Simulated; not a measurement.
# Magnetic state of FeNi3 (Awaruite) from several starts

Aim: find out whether FeNi3 (Awaruite) carries moments, and which collinear order costs least.

Main program and level: unnamed code; PBEsol; plane-wave spin-polarised DFT, collinear, default PAW files, self-consistent single point.

### 1. Starting point

Symmetry: Pm-3m, No. 221, cubic system. Conventional cell: a = 3.545 Å, b = 3.545 Å, c = 3.545 Å, α = 90.00°, β = 90.00°, γ = 90.00°. Nearest to Fe lie 12 Ni at 2.51 Å. Nearest to Ni lie 4 Fe at 2.51 Å and 8 Ni at 2.51 Å. Farther neighbours are not listed.

### 2. Start 1: ferro ++++

The first start has every moment pointing the same way.

input.yaml reads:

```yaml
crystal:
  lattice:
    - [3.545, 0.0, 0.0]
    - [0.0, 3.545, 0.0]
    - [0.0, 0.0, 3.545]
  atoms:
    - { symbol: Fe, position: [0.0, 0.0, 0.0], spin: 2.8 }
    - { symbol: Ni, position: [0.0, 0.5, 0.5], spin: 1.0 }
    - { symbol: Ni, position: [0.5, 0.0, 0.5], spin: 1.0 }
    - { symbol: Ni, position: [0.5, 0.5, 0.0], spin: 1.0 }
magnetization:
  spin_polarized: true
kpoints:
  mp_grid: { grid: [10, 10, 10] }
hamiltonian:
  xc: pbesol
scf:
  occupations: { method: fermi_dirac, width: 0.1 }
  lower_state_search: "off"
checkpoint:
  write: ground.run
  compress: false
  write_wavefunctions: false
  write_every: 100000
```

Launch:

```sh
$ dft run input.yaml --threads 4 --pin off --max-ram 8192MiB --backend cpu --events-out ev --progress --plain --runs-dir out
```

Numbers of over 12 decimals in the logs are rounded to 6 here.

The log of the run:

```text
Engine: dft, aarch64-unknown-linux-gnu
Pseudopotentials: kind: paw
Pseudopotential: Fe, paw, valence charge 16, recommended cutoff 420 eV (normal), Fe.paw
Pseudopotential: Ni, paw, valence charge 18, recommended cutoff 420 eV (normal), Ni.paw
Functional definition: PBEsol
  exchange = pbesol_x
  correlation = pbesol_c
Crystal: 4 atoms, lattice volume = 44.550 Å³
Basis set: ecut = 420 eV, 895 PW (Γ)
Bands: 46, of which v1, the nominal top of the filled ones, is band 35 counted from 1 (34 counted from 0)
Symmetry: 48 space group operations
Space group: Pm-3m (ITA 221), of the structure as read, at distance tolerance 3.5e-5 Å
Magnetic group: BNS 221.92 (UNI 1594), of the structure as read, at distance tolerance 3.5e-5 Å
k-points: 56 of 1000
Non-local potential: Fe, projectors of the file, l = 0: 3, l = 1: 2, l = 2: 3, l = 3: 1
Non-local potential: Ni, projectors of the file, l = 0: 3, l = 1: 2, l = 2: 3, l = 3: 1
PAW form: soft (Blöchl's): semilocal exchange-correlation on the pseudo side does not see the compensation charge
PAW frozen core: Fe, regenerated for the run's functional, and the local potential with it (the file was generated under x = pbe(κ = 0.804, μ = 0.219515), c = pbe(β = 0.066725))
PAW frozen core: Ni, regenerated for the run's functional, and the local potential with it (the file was generated under x = pbe(κ = 0.804, μ = 0.219515), c = pbe(β = 0.066725))
PAW one-centre angular grid: Fe, 590 points (default); XC on 64 Gauss nodes
PAW one-centre angular grid: Ni, 590 points (default); XC on 64 Gauss nodes
Initial density: superposition of atomic densities (chi_scale 0.1, normalization cell)
Starting moments: Σ|m| = 5.8 μB on 4 of 4 sites
Initial wavefunctions: pseudopotential atomic-orbital guess
Functional: x = pbesol(κ = 0.804, μ = 0.123457), c = pbesol(β = 0.046)
SCF iter   1: F=—  HF=-21864.243956 eV  |F-HF|=—  |Δ(HF+E_count)|=         —  Δρ=1.14e-1 (↑3.08e-2 ↓1.14e-1)  dr2=7.72e0  dr2_m=1.07e0  M=4.739 μB ∫|m|=4.895 μB  β_m=0.30  ethr=3.10e-3  ⟨swp⟩=5.1  Hψ=16223  notcnv=0  defer=104
preconditioner: auto → Kerker (q_TF=auto, 2.942 Å⁻¹)  [metal: Δε(μ)=0.018 eV  Ē_g=9.479 eV  σ=0.100 eV  W_gap=0.05  n_scr=18 (ndim 8)  ℏωp=34.3 eV  f_vac=0.000  D(μ)=2.59/eV (n_scr^D=26)]
spin=Collinear: Kerker preconditioning applied to the charge; magnetization (m = ρ↑ − ρ↓) channel mixes plain (no charge-response kernel on spin).
SCF iter   2: F=—  HF=-21864.551334 eV  |F-HF|=—  |Δ(HF+E_count)|=   3.07e-1  Δρ=1.30e-1 (↑4.74e-2 ↓1.30e-1)  dr2=1.25e1  dr2_m=7.45e-1  M=4.744 μB ∫|m|=4.951 μB  β_m=0.30  ethr=3.10e-3  ⟨swp⟩=2.9  Hψ=9510  notcnv=0  defer=286
SCF iter   3: F=—  HF=-21864.052391 eV  |F-HF|=—  |Δ(HF+E_count)|=   4.99e-1  Δρ=6.40e-2 (↑1.03e-2 ↓6.40e-2)  dr2=1.44e0  dr2_m=5.36e-1  M=4.797 μB ∫|m|=5.060 μB  β_m=0.30  ethr=3.10e-3  ⟨swp⟩=2.9  Hψ=7714  notcnv=0  defer=286
SCF iter   4: F=—  HF=-21864.045318 eV  |F-HF|=—  |Δ(HF+E_count)|=   7.07e-3  Δρ=3.51e-2 (↑1.12e-2 ↓3.51e-2)  dr2=3.32e-1  dr2_m=2.05e-1  M=4.795 μB ∫|m|=5.096 μB  β_m=0.30  ethr=2.06e-3  ⟨swp⟩=1.8  Hψ=6398  notcnv=0  defer=278
SCF iter   5: F=—  HF=-21864.057249 eV  |F-HF|=—  |Δ(HF+E_count)|=   1.19e-2  Δρ=1.48e-2 (↑1.48e-2 ↓8.68e-3)  dr2=1.50e-1  dr2_m=2.01e-2  M=4.790 μB ∫|m|=5.119 μB  β_m=0.30  ethr=4.74e-4  ⟨swp⟩=2.1  Hψ=5920  notcnv=0  defer=280
SCF iter   6: F=—  HF=-21864.066869 eV  |F-HF|=—  |Δ(HF+E_count)|=   9.62e-3  Δρ=1.24e-2 (↑1.24e-2 ↓4.43e-3)  dr2=5.76e-2  dr2_m=2.07e-2  M=4.786 μB ∫|m|=5.141 μB  β_m=0.30  ethr=2.15e-4  ⟨swp⟩=1.4  Hψ=5217  notcnv=0  defer=280
SCF iter   7: F=—  HF=-21864.071753 eV  |F-HF|=—  |Δ(HF+E_count)|=   4.88e-3  Δρ=9.84e-3 (↑7.79e-3 ↓9.84e-3)  dr2=2.28e-3  dr2_m=3.17e-2  M=4.788 μB ∫|m|=5.163 μB  β_m=0.30  ethr=8.22e-5  ⟨swp⟩=1.2  Hψ=4913  notcnv=0  defer=280
SCF iter   8: F=—  HF=-21864.076617 eV  |F-HF|=—  |Δ(HF+E_count)|=   4.86e-3  Δρ=7.48e-3 (↑6.12e-3 ↓7.48e-3)  dr2=9.34e-4  dr2_m=1.89e-2  M=4.788 μB ∫|m|=5.178 μB  β_m=0.30  ethr=3.26e-6  ⟨swp⟩=2.2  Hψ=6690  notcnv=0  defer=280
SCF iter   9: F=—  HF=-21864.079876 eV  |F-HF|=—  |Δ(HF+E_count)|=   3.26e-3  Δρ=6.16e-3 (↑4.78e-3 ↓6.16e-3)  dr2=9.91e-4  dr2_m=1.22e-2  M=4.788 μB ∫|m|=5.189 μB  β_m=0.30  ethr=1.33e-6  ⟨swp⟩=2.0  Hψ=6803  notcnv=0  defer=280
Mixer restart at iter 9: flushing history
spin-set hold released at iteration 9 (site moments contracting): the magnetisation degrees of freedom join the quasi-Newton model from the next iteration; the mixer history was flushed
SCF iter  10: F=—  HF=-21864.081887 eV  |F-HF|=—  |Δ(HF+E_count)|=   2.01e-3  Δρ=4.88e-3 (↑3.81e-3 ↓4.88e-3)  dr2=7.31e-4  dr2_m=7.71e-3  M=4.788 μB ∫|m|=5.199 μB  β_m=0.58  ethr=1.33e-6  ⟨swp⟩=1.7  Hψ=5709  notcnv=0  defer=280
SCF iter  11: F=—  HF=-21864.084762 eV  |F-HF|=—  |Δ(HF+E_count)|=   2.88e-3  Δρ=1.74e-3 (↑8.49e-4 ↓1.74e-3)  dr2=1.84e-3  dr2_m=3.46e-4  M=4.788 μB ∫|m|=5.228 μB  β_m=0.59  ethr=1.04e-6  ⟨swp⟩=2.0  Hψ=7796  notcnv=0  defer=280
SCF iter  12: F=—  HF=-21864.084737 eV  |F-HF|=—  |Δ(HF+E_count)|=   2.52e-5  Δρ=2.56e-3 (↑6.06e-4 ↓2.56e-3)  dr2=3.08e-3  dr2_m=5.01e-4  M=4.790 μB ∫|m|=5.234 μB  β_m=0.51  ethr=1.04e-6  ⟨swp⟩=2.0  Hψ=6982  notcnv=0  defer=280
SCF iter  13: F=—  HF=-21864.084674 eV  |F-HF|=—  |Δ(HF+E_count)|=   6.36e-5  Δρ=9.45e-4 (↑2.29e-4 ↓9.45e-4)  dr2=3.28e-4  dr2_m=6.70e-5  M=4.791 μB ∫|m|=5.234 μB  β_m=0.58  ethr=1.04e-6  ⟨swp⟩=1.7  Hψ=5862  notcnv=0  defer=280
SCF iter  14: F=—  HF=-21864.084674 eV  |F-HF|=—  |Δ(HF+E_count)|=   2.68e-7  Δρ=7.12e-4 (↑1.91e-4 ↓7.12e-4)  dr2=2.57e-4  dr2_m=3.84e-5  M=4.791 μB ∫|m|=5.233 μB  β_m=0.79  ethr=4.68e-7  ⟨swp⟩=1.1  Hψ=5086  notcnv=0  defer=280
SCF iter  15: F=—  HF=-21864.084662 eV  |F-HF|=—  |Δ(HF+E_count)|=   1.23e-5  Δρ=2.57e-4 (↑5.86e-5 ↓2.57e-4)  dr2=3.62e-5  dr2_m=4.27e-6  M=4.792 μB ∫|m|=5.234 μB  β_m=0.80  ethr=3.68e-7  ⟨swp⟩=1.0  Hψ=4872  notcnv=0  defer=280
SCF iter  16: F=—  HF=-21864.084665 eV  |F-HF|=—  |Δ(HF+E_count)|=   3.65e-6  Δρ=1.10e-4 (↑3.87e-5 ↓1.10e-4)  dr2=9.66e-6  dr2_m=5.51e-7  M=4.792 μB ∫|m|=5.234 μB  β_m=0.90  ethr=5.17e-8  ⟨swp⟩=1.0  Hψ=4905  notcnv=0  defer=280
SCF iter  17: F=—  HF=-21864.084665 eV  |F-HF|=—  |Δ(HF+E_count)|=   3.97e-7  Δρ=1.35e-5 (↑9.64e-6 ↓1.35e-5)  dr2=2.18e-7  dr2_m=4.56e-9  M=4.792 μB ∫|m|=5.235 μB  β_m=0.69  ethr=1.38e-8  ⟨swp⟩=1.0  Hψ=4872  notcnv=0  defer=280
SCF iter  18: F=-21864.084665 eV  HF=-21864.084665 eV  |F-HF|=9.57e-10  |Δ(HF+E_count)|=   1.31e-8  Δρ=2.08e-6 (↑1.26e-6 ↓2.08e-6)  dr2=1.53e-9  dr2_m=9.16e-10  M=4.792 μB ∫|m|=5.235 μB  ethr=1.43e-10  ⟨swp⟩=2.1  Hψ=9512  notcnv=0
SCF 1 converged in 18 iterations: F = -21864.084665 eV  dr2 = 1.53e-9
  greatest PAW one-centre occupation: 1.002 electrons in one spin orbital (limit 2), on the Fe atom at site 0 (counted from 0), in its partial waves of l = 1
SCF converged after 18 iterations
Magnetization: 4.7917 μB (37.3958 up, 32.6042 down)
Absolute magnetization: 5.2375 μB (∫|ρ↑−ρ↓|, with the PAW one-centre terms)
Spin contamination: 0.0989 ħ² per cell (⟨S²⟩ above its minimum at these occupations)
Per-site moments (μB) at R_I (Å): [(2.887451, 1.034011), (0.678843, 1.034011), (0.678843, 1.034011), (0.678843, 1.034011)]
Free energy (F): -21864.084665 eV
Harris-Foulkes:  -21864.084665 eV  (|F-HF|=9.57e-10)
Internal energy: -21863.979536 eV  (E = F + TS)
E sigma→0 (E₀):  -21864.032100 eV
Entropy (-TS):   -0.105129 eV (-26.282 meV/atom)
Fermi energy:    18.070828 eV
--- Per-component energies (eV) ---
  E_band       = -1088.502638
  E_kinetic    = 1194.602645
  E_local      = -12490.790836  (includes V_loc(G=0)·N_el)
  E_nonlocal   = 2129.737863
  E_hartree    = 5211.146580
  E_xc         = -369.749476
  E_vxc        = -478.339567  (∫ρ·V_xc dr)
  E_paw        = -6119.053097  (= ΣΔE_a)
  E_vpaw       = -1866.008724  (= ΣTr[D̂ρ^β])
  E_aug_tail   = 0.001662  (compensation charges beyond the density's cutoff)
  E_ewald      = -11420.645946
  E_core_change = 0.771068  (= ΣΔE_core)
  E_smearing   = -0.105129  (= −TS)
  E_closure    = 0.000000  (closes the sum)
  Σ components = -21864.084665   (vs F -21864.084665, Δ=0.00e0)
```

Run time: 4.9 s. Hardware: 4 threads of Arm Neoverse V1, shared host; peak memory 0.45 GiB; 17 s of CPU time.

Site moment by atom:

| atom | site moment (μB) |
| --- | --- |
| Fe1 | 2.89 |
| Ni2 | 0.68 |
| Ni3 | 0.68 |
| Ni4 | 0.68 |

The run ends ferromagnetic, with moments up to 2.89 μB.

### 3. Order 2, typed as ferri +−−−

Now an order with opposed moments, at the same cutoff and smearing.

input.yaml, the sections that differ from step 2:

```yaml
crystal:
  lattice:
    - [3.545, 0.0, 0.0]
    - [0.0, 3.545, 0.0]
    - [0.0, 0.0, 3.545]
  atoms:
    - { symbol: Fe, position: [0.0, 0.0, 0.0], spin: 2.8 }
    - { symbol: Ni, position: [0.0, 0.5, 0.5], spin: -1.0 }
    - { symbol: Ni, position: [0.5, 0.0, 0.5], spin: -1.0 }
    - { symbol: Ni, position: [0.5, 0.5, 0.0], spin: -1.0 }
# magnetization, kpoints, hamiltonian, scf, checkpoint: as in step 2
```

The log of the run:

```text
[...]
Crystal: 4 atoms, lattice volume = 44.550 Å³
Basis set: ecut = 420 eV, 895 PW (Γ)
Bands: 46, of which v1, the nominal top of the filled ones, is band 35 counted from 1 (34 counted from 0)
Symmetry: 48 space group operations
[...]
k-points: 56 of 1000
[...]
Starting moments: Σ|m| = 5.8 μB on 4 of 4 sites
[...]
SCF iter   1: F=—  HF=-21863.528007 eV  |F-HF|=—  |Δ(HF+E_count)|=         —  Δρ=1.61e-1 (↑1.61e-1 ↓1.27e-1)  dr2=1.19e1  dr2_m=5.95e0  M=3.397 μB ∫|m|=3.627 μB  β_m=0.30  ethr=3.10e-3  ⟨swp⟩=4.7  Hψ=16145  notcnv=0  defer=174
[...]
SCF iter  21: F=-21864.084665 eV  HF=-21864.084665 eV  |F-HF|=3.74e-8  |Δ(HF+E_count)|=   4.04e-9  Δρ=7.94e-6 (↑1.77e-6 ↓7.94e-6)  dr2=4.01e-8  dr2_m=3.95e-9  M=4.792 μB ∫|m|=5.235 μB  ethr=1.43e-10  ⟨swp⟩=2.0  Hψ=9311  notcnv=0
SCF 1 converged in 21 iterations: F = -21864.084665 eV  dr2 = 4.01e-8
[...]
SCF converged after 21 iterations
Magnetization: 4.7917 μB (37.3959 up, 32.6041 down)
Absolute magnetization: 5.2375 μB (∫|ρ↑−ρ↓|, with the PAW one-centre terms)
[...]
Per-site moments (μB) at R_I (Å): [(2.887493, 1.034011), (0.678831, 1.034011), (0.678831, 1.034011), (0.678831, 1.034011)]
Free energy (F): -21864.084665 eV
[...]
Internal energy: -21863.979541 eV  (E = F + TS)
E sigma→0 (E₀):  -21864.032103 eV
Entropy (-TS):   -0.105124 eV (-26.281 meV/atom)
Fermi energy:    18.070814 eV
[...]
```

Wall time 5.5 s (4 threads); peak memory 0.45 GiB.

Site moment by atom:

| atom | site moment (μB) |
| --- | --- |
| Fe1 | 2.89 |
| Ni2 | 0.68 |
| Ni3 | 0.68 |
| Ni4 | 0.68 |

The run ends ferromagnetic, with moments up to 2.89 μB; some typed moments turned over.

### 4. Run 3 (antiferro q=(0,0,1/2) +−+−−+−+)

Wavevectors q are in fractions of the reciprocal vectors of the first cell as typed.

The cell is doubled to 8 atoms to hold this order.

input.yaml, the sections that differ from step 3:

```yaml
crystal:
  lattice:
    - [3.545, 0.0, 0.0]
    - [0.0, 3.545, 0.0]
    - [0.0, 0.0, 7.09]
  atoms:
    - { symbol: Fe, position: [0.0, 0.0, 0.0], spin: 2.8 }
    - { symbol: Fe, position: [0.0, 0.0, 0.5], spin: -2.8 }
    - { symbol: Ni, position: [0.0, 0.5, 0.25], spin: 1.0 }
    - { symbol: Ni, position: [0.0, 0.5, 0.75], spin: -1.0 }
    - { symbol: Ni, position: [0.5, 0.0, 0.25], spin: -1.0 }
    - { symbol: Ni, position: [0.5, 0.0, 0.75], spin: 1.0 }
    - { symbol: Ni, position: [0.5, 0.5, 0.0], spin: -1.0 }
    - { symbol: Ni, position: [0.5, 0.5, 0.5], spin: 1.0 }
kpoints:
  mp_grid: { grid: [10, 10, 5] }
# magnetization, hamiltonian, scf, checkpoint: as in step 3
```

The log of the run:

```text
[...]
Crystal: 8 atoms, lattice volume = 89.100 Å³
Basis set: ecut = 420 eV, 1747 PW (Γ)
Bands: 91, of which v1, the nominal top of the filled ones, is band 70 counted from 1 (69 counted from 0)
Symmetry: 8 space group operations
[...]
k-points: 63 of 500 (time reversal used)
[...]
Starting moments: Σ|m| = 11.6 μB on 8 of 8 sites
[...]
Per-site moments (μB) at R_I (Å): [(2.913677, 1.034011), (-2.913677, 1.034011), (-7.419559257762139e-6, 1.034011), (7.419559257765238e-6, 1.034011), (7.419559257620754e-6, 1.034011), (-7.419559257617663e-6, 1.034011), (0.366306, 1.034011), (-0.366306, 1.034011)]
Free energy (F): -43727.769257 eV
[...]
Internal energy: -43727.442890 eV  (E = F + TS)
E sigma→0 (E₀):  -43727.606074 eV
Entropy (-TS):   -0.326367 eV (-40.796 meV/atom)
Fermi energy:    17.914603 eV
[...]
[key lines of the parts left out:]
SCF converged after 23 iterations
Magnetization: 0.0000 μB (70.0000 up, 70.0000 down)
```

Elapsed: 32 s, on 4 threads; peak memory 0.86 GiB; 2.1 min of CPU time.

Site moment by atom:

| atom | site moment (μB) |
| --- | --- |
| Fe1 | 2.91 |
| Fe2 | -2.91 |
| Ni3 | 0.00 |
| Ni4 | 0.00 |
| Ni5 | 0.00 |
| Ni6 | 0.00 |
| Ni7 | 0.37 |
| Ni8 | -0.37 |

The run ends antiferromagnetic, with moments up to 2.91 μB; some typed moments turned over, 50.0 meV an atom above the first run in free energy.

[end of part 1 of 2]

[Logs and program files are shortened in this print: banners, set-up blocks, solver, clock and traceback lines can be left out without a mark of their own.]

[Logs are printed without paths, hosts, clocks, repeated set-up lines and the standing remarks that a program may print on its own settings, such as how far it seeks lower states.]

[Hosts, paths, dates, database ids (printed as entryN), source tags and the programs' standing remarks are cut or masked in the printed files.]

[Where a cell is said to come from a database of computed structures, the database is the Materials Project.]
